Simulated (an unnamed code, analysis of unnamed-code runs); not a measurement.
# A hop of H in MgH2 (P4_2/mnm), charge +1, part 3 of 3

Aim: the barrier of one jump in MgH2 (P4_2/mnm) at charge +1: V_H hop (2.7 Å). The model is a cell of 72 host atoms with 1 H taken out; H is the atom that moves.

unnamed code; plane-wave PAW DFT, PBEsol; nudged elastic band between two relaxed defect structures at fixed charge in a uniform background.

So far, barrier forward (eV): step 4 (nudged elastic band, charge +1) 0.369.

## Step 5: Single point at the start point, PBEsol, denser k-mesh

Three single points on a mesh of more k-points (start, top, end) test the sampling. The start is shown; top and end are run alike.

This step: plane-wave PAW DFT, PBEsol; single point of a defect supercell on a structure of the PBEsol path.

qp1.start.mesh/input.yaml

```yaml
crystal:
  lattice:
    - [8.95437031, 0.0, 0.0]
    - [0.0, 8.95437031, 0.0]
    - [0.0, 0.0, 9.0232221]
  atoms:
    - { symbol: Mg, position: [0.24873837, 0.25028459, 0.16658058] }
    - { symbol: Mg, position: [0.00710563, -0.00705808, 0.00044533] }
[... 22 atom lines left out ...]
    - { symbol: Mg, position: [0.22855603, 0.77153536, 0.50040563] }
[... 1 atom line left out ...]
    - { symbol: H, position: [0.35423466, 0.83916018, 0.34182858] }
    - { symbol: H, position: [0.16073024, 0.64620197, 0.34123116] }
    - { symbol: H, position: [0.08629087, 0.91353183, 0.50044563] }
    - { symbol: Mg, position: [0.25417658, 0.74583336, 0.83194556] }
[... 1 atom line left out ...]
    - { symbol: H, position: [0.35387344, 0.8394247, 0.65956154] }
    - { symbol: H, position: [0.4061843, 0.59353528, 0.82958775] }
    - { symbol: H, position: [0.16097833, 0.64583499, 0.65896919] }
[... 14 atom lines left out ...]
    - { symbol: Mg, position: [0.49995116, 0.00100152, 0.66677912] }
[... 15 atom lines left out ...]
    - { symbol: H, position: [0.60135532, 0.90830362, 0.50057052] }
[... 1 atom line left out ...]
    - { symbol: Mg, position: [0.51912037, 0.48098859, 0.68307495] }
[... 2 atom lines left out ...]
    - { symbol: H, position: [0.64366011, 0.65336496, 0.66406678] }
    - { symbol: H, position: [0.59616001, 0.90170408, 0.83237891] }
total_charge: 1
basis:
  ecutwfc: 420
  xc_grid: 2
hamiltonian:
  xc: pbesol
kpoints:
  mp_grid: { grid: [2, 2, 2], shift: [0.5, 0.5, 0.5] }
scf:
  occupations: { method: fixed }
  max_iter: 100
output:
  forces: true
  eigenvalues: true
checkpoint:
  write: "../qp1.start.mesh.run"
  compress: false
  write_wavefunctions: false
  write_every: 100000
```

Command:

```bash
$ dft run input.yaml --threads 4 --pin off --max-ram 7536MiB --backend cpu --events-out ev --progress --plain --runs-dir out
```

Numbers of over 12 decimals in the logs are rounded to 6 here.

Output:

```text
[...]
Crystal: 71 atoms, lattice volume = 723.489 Å³
Basis set: ecut = 420 eV, 14111 PW (Γ), exchange–correlation on 120×120×128 points (8 copies of the dense FFT grid, shifted against one another)
Bands: 214, of which v1, the nominal top of the filled ones, is band 143 counted from 1 (142 counted from 0)
Symmetry: 1 space group operations
[...]
k-points: 4 of 8 (time reversal used)
[...]
SCF iter   1: F=—  HF=-46641.358353 eV  |F-HF|=—  |Δ(HF+E_count)|=         —  Δρ=1.03e-2  dr2=6.40e-1  ethr=1.77e-3  ⟨swp⟩=5.0  Hψ=3014  notcnv=0  defer=276
[...]
SCF iter   7: F=-46641.072375 eV  HF=-46641.072375 eV  |F-HF|=6.06e-9  |Δ(HF+E_count)|=   4.77e-7  Δρ=1.22e-6  dr2=1.23e-8  ethr=3.50e-11  ⟨swp⟩=11.0  Hψ=3261  notcnv=0
SCF 1 converged in 7 iterations: F = -46641.072375 eV  dr2 = 1.23e-8
[...]
SCF converged after 7 iterations
Free energy (F): -46641.072375 eV
[...]
Internal energy: -46641.072375 eV  (E = F + TS)
E sigma→0 (E₀):  -46641.072375 eV
Fermi energy:    1.964714 eV
[...]
--- Forces (eV/Å), atoms counted from 1 ---
  atom   1  Mg    -0.00035122    -0.00132482    -0.00272408
  atom   2  Mg    -0.00937463     0.00897696     0.00053845
  [... 22 atoms left out ...]
  atom  25  Mg     0.01166844    -0.01114173    -0.00151434
  [... 1 atom left out ...]
  atom  27  H     -0.00060110    -0.00181410    -0.00515121
  [... 2 atoms left out ...]
  atom  30  Mg     0.00060186    -0.00378172     0.00449620
  [... 1 atom left out ...]
  atom  32  H      0.00050716    -0.00049389    -0.00765482
  atom  33  H      0.00281204     0.00172514     0.00109459
  atom  34  H      0.00128102     0.00052390     0.00577075
  [... 14 atoms left out ...]
  atom  49  Mg     0.01139752     0.00119844    -0.00264082
  [... 15 atoms left out ...]
  atom  65  H     -0.00153512     0.00011330    -0.00062824
  [... 1 atom left out ...]
  atom  67  Mg     0.00136136    -0.00203652    -0.00132273
  [... 2 atoms left out ...]
  atom  70  H     -0.00491570     0.00592421    -0.00072116
  [... 1 atom left out ...]
  max |Σ_I F_I| component: 2.13e-5 eV/Å
--- Band table (eV) ---
[...]
[... further k-points left out ...]
```

Run time: 15 s. Hardware: 4 threads of Arm Neoverse V2, shared host; peak memory 2.7 GiB; 58 s of CPU time.

Numbers from this step:

- free energy: -46641.0724 eV

## Step 6: Barrier from single points, PBEsol, denser k-mesh

Analysis of the runs above: barrier from PBEsol single points on the PBEsol path.

It gives:

```
barrier forward  : 0.3610 eV
barrier backward : 0.3613 eV
end less start   : -2.77e-4 eV
```

This gives 0.361 eV against the band's 0.369 eV (backward 0.361 against 0.359 eV). This mesh holds only the band's own point and its sign variants, so it tests the average over those and no finer sampling.

## Step 7: Single point at the start point, LDA

Three single points with LDA show how much the barrier depends on that choice; lattice and path are kept. The start is shown; top and end are run alike.

This step: plane-wave PAW DFT, LDA; single point of a defect supercell on a structure of the PBEsol path.

qp1.start.lda/input.yaml, as its differences from qp1.start.mesh/input.yaml of step 5:

```diff
@@ -33,5 +33,5 @@
 hamiltonian:
-  xc: pbesol
+  xc: lda
 kpoints:
-  mp_grid: { grid: [2, 2, 2], shift: [0.5, 0.5, 0.5] }
+  mp_grid: { grid: [1, 1, 1], shift: [0.25, 0.25, 0.25] }
 scf:
@@ -43,3 +43,3 @@
 checkpoint:
-  write: "../qp1.start.mesh.run"
+  write: "../qp1.start.lda.run"
   compress: false
```

Output:

```text
[...]
Crystal: 71 atoms, lattice volume = 723.489 Å³
Basis set: ecut = 420 eV, 14111 PW (Γ), exchange–correlation on 120×120×128 points (8 copies of the dense FFT grid, shifted against one another)
Bands: 214, of which v1, the nominal top of the filled ones, is band 143 counted from 1 (142 counted from 0)
Symmetry: 1 space group operations
[...]
k-points: 1
[...]
SCF iter   1: F=—  HF=-46391.082524 eV  |F-HF|=—  |Δ(HF+E_count)|=         —  Δρ=1.28e-2  dr2=1.06e0  ethr=1.77e-3  ⟨swp⟩=5.0  Hψ=678  notcnv=0  defer=69
[...]
SCF iter   7: F=-46390.593201 eV  HF=-46390.593201 eV  |F-HF|=1.04e-9  |Δ(HF+E_count)|=   7.98e-8  Δρ=1.42e-6  dr2=1.38e-8  ethr=3.50e-11  ⟨swp⟩=12.0  Hψ=719  notcnv=0
SCF 1 converged in 7 iterations: F = -46390.593201 eV  dr2 = 1.38e-8
[...]
SCF converged after 7 iterations
Free energy (F): -46390.593201 eV
[...]
Internal energy: -46390.593201 eV  (E = F + TS)
E sigma→0 (E₀):  -46390.593201 eV
Fermi energy:    1.855432 eV
[...]
--- Forces (eV/Å), atoms counted from 1 ---
  atom   1  Mg    -0.00118925    -0.00341501    -0.00210043
  atom   2  Mg    -0.01347562     0.01313252     0.00050886
  [... 22 atoms left out ...]
  atom  25  Mg    -0.01951472     0.01992317    -0.00143431
  [... 1 atom left out ...]
  atom  27  H     -0.00871659     0.00762619     0.00358822
  [... 2 atoms left out ...]
  atom  30  Mg     0.00312958    -0.00374359     0.00956924
  [... 1 atom left out ...]
  atom  32  H     -0.00863456     0.00787540    -0.00200039
  atom  33  H      0.00368325    -0.00451865     0.00889496
  atom  34  H     -0.00811669     0.00866048    -0.00296570
  [... 14 atoms left out ...]
  atom  49  Mg     0.00938215     0.00032810    -0.00409080
  [... 15 atoms left out ...]
  atom  65  H     -0.00688284     0.00234795     0.00003802
  [... 1 atom left out ...]
  atom  67  Mg     0.01114230    -0.00913151     0.04830606
  [... 2 atoms left out ...]
  atom  70  H      0.00736183    -0.00146010     0.00765496
  [... 1 atom left out ...]
  max |Σ_I F_I| component: 2.71e-7 eV/Å
--- Band table (eV) ---
[...]
```

It took 4.4 s on 4 threads; peak memory 0.97 GiB.

This step gave:

| Quantity | Value |
| --- | --- |
| free energy | -46390.5932 eV |

## Step 8: Barrier from single points, LDA

Analysis of the runs above: barrier from LDA single points on the PBEsol path.

It gives:

```yaml
barrier_forward: 0.3850 eV
barrier_backward: 0.3736 eV
end_less_start: 0.01147 eV
```

This gives 0.385 eV against the band's 0.369 eV.

## Step 9: Single point at the start point, r2SCAN

Three single points with a meta-GGA, at its higher cutoff of 500 eV, show what it does to the barrier on the path found. The start is shown; top and end are run alike.

This step: plane-wave PAW DFT, r2SCAN; single point of a defect supercell on a structure of the PBEsol path.

qp1.start.r2scan/input.yaml, as its differences from qp1.start.lda/input.yaml of step 7:

```diff
@@ -30,6 +30,6 @@
 basis:
-  ecutwfc: 420
+  ecutwfc: 500
   xc_grid: 2
 hamiltonian:
-  xc: lda
+  xc: r2scan
 kpoints:
@@ -43,3 +43,3 @@
 checkpoint:
-  write: "../qp1.start.lda.run"
+  write: "../qp1.start.r2scan.run"
   compress: false
```

Output:

```text
[...]
Crystal: 71 atoms, lattice volume = 723.489 Å³
Basis set: ecut = 500 eV, 18381 PW (Γ), exchange–correlation on 144×144×144 points (8 copies of the dense FFT grid, shifted against one another)
Bands: 214, of which v1, the nominal top of the filled ones, is band 143 counted from 1 (142 counted from 0)
Symmetry: 1 space group operations
[...]
k-points: 1
[...]
SCF iter   1: F=—  HF=-47005.367808 eV  |F-HF|=—  |Δ(HF+E_count)|=         —  Δρ=1.38e-2  dr2=6.59e-1  dr2_τ=9.73e-2  ethr=1.77e-3  ⟨swp⟩=5.0  Hψ=678  notcnv=0  defer=69
[...]
SCF iter   7: F=-47005.475319 eV  HF=-47005.475319 eV  |F-HF|=7.80e-9  |Δ(HF+E_count)|=   1.16e-7  Δρ=1.84e-6  dr2=2.11e-8  dr2_τ=3.91e-10  ethr=3.50e-11  ⟨swp⟩=11.0  Hψ=810  notcnv=0
SCF 1 converged in 7 iterations: F = -47005.475319 eV  dr2 = 2.11e-8
[...]
SCF converged after 7 iterations
Free energy (F): -47005.475319 eV
[...]
Internal energy: -47005.475319 eV  (E = F + TS)
E sigma→0 (E₀):  -47005.475319 eV
Fermi energy:    1.623392 eV
[...]
--- Forces (eV/Å), atoms counted from 1 ---
  atom   1  Mg    -0.01301036    -0.00696258    -0.01060088
  atom   2  Mg    -0.02670506     0.02636265     0.00054841
  [... 22 atoms left out ...]
  atom  25  Mg    -0.02285285     0.02318703    -0.00166527
  [... 1 atom left out ...]
  atom  27  H     -0.03939228    -0.00868238     0.01291583
  [... 2 atoms left out ...]
  atom  30  Mg     0.00320454    -0.00502767     0.00952028
  [... 1 atom left out ...]
  atom  32  H     -0.03823079    -0.00836227    -0.01503921
  atom  33  H      0.02019432    -0.01781992     0.01312084
  atom  34  H      0.00806672     0.03943504    -0.01216215
  [... 14 atoms left out ...]
  atom  49  Mg     0.01860165    -0.00152161    -0.00550816
  [... 15 atoms left out ...]
  atom  65  H     -0.01122855     0.00340154    -0.00051235
  [... 1 atom left out ...]
  atom  67  Mg     0.00272553    -0.00202166     0.06152481
  [... 2 atoms left out ...]
  atom  70  H      0.00653792    -0.02235269    -0.00650273
  [... 1 atom left out ...]
  max |Σ_I F_I| component: 3.42e-3 eV/Å
--- Band table (eV) ---
[...]
```

It took 9.6 s on 4 threads; peak memory 1.4 GiB; 37 s of CPU time.

Numbers from this step:

```
free energy : -47005.4753 eV
```

## Step 10: Barrier from single points, r2SCAN

Analysis of the runs above: barrier from r2SCAN single points on the PBEsol path.

It gives:

| Item | Value |
| --- | --- |
| barrier forward | 0.4245 eV |
| barrier backward | 0.4156 eV |
| end less start | 0.008857 eV |

This gives 0.424 eV against the band's 0.369 eV.

## Step 11: Outcome

```yaml
barrier_forward: 0.37 eV
barrier_backward: 0.36 eV
end_less_start: 0.01 eV
hop_length: 2.55 Å
band_iterations_as_the_log_counts_them: 6
barrier_from_single_points_pbesol_denser_k_mesh: 0.36 eV
barrier_from_single_points_lda: 0.39 eV
barrier_from_single_points_r2scan: 0.42 eV
```

What this shows: The top of the band lies 0.37 eV above the start and 0.36 eV above the end. For hydrogen, zero-point energy and tunnelling change the rate much, so no rate follows from this barrier alone. Across functionals on this path (PBEsol 0.369, LDA 0.385 and r2SCAN 0.424 eV) the forward values spread by 0.055 eV. The order of the top as a saddle was not checked for all atoms, so a bent path could be lower. No image-charge correction is applied; it largely cancels along a path if the charge stays localised alike. What this leaves open: one k-point off the zone centre stands for the whole zone; periodic copies of the defect are only 9.0 Å apart.

[Logs are printed without paths, hosts, clocks, repeated set-up lines and the standing remarks that a program may print on its own settings, such as how far it seeks lower states.]

[Hosts, paths, dates, database ids (printed as entryN), source tags and the programs' standing remarks are cut or masked in the printed files.]
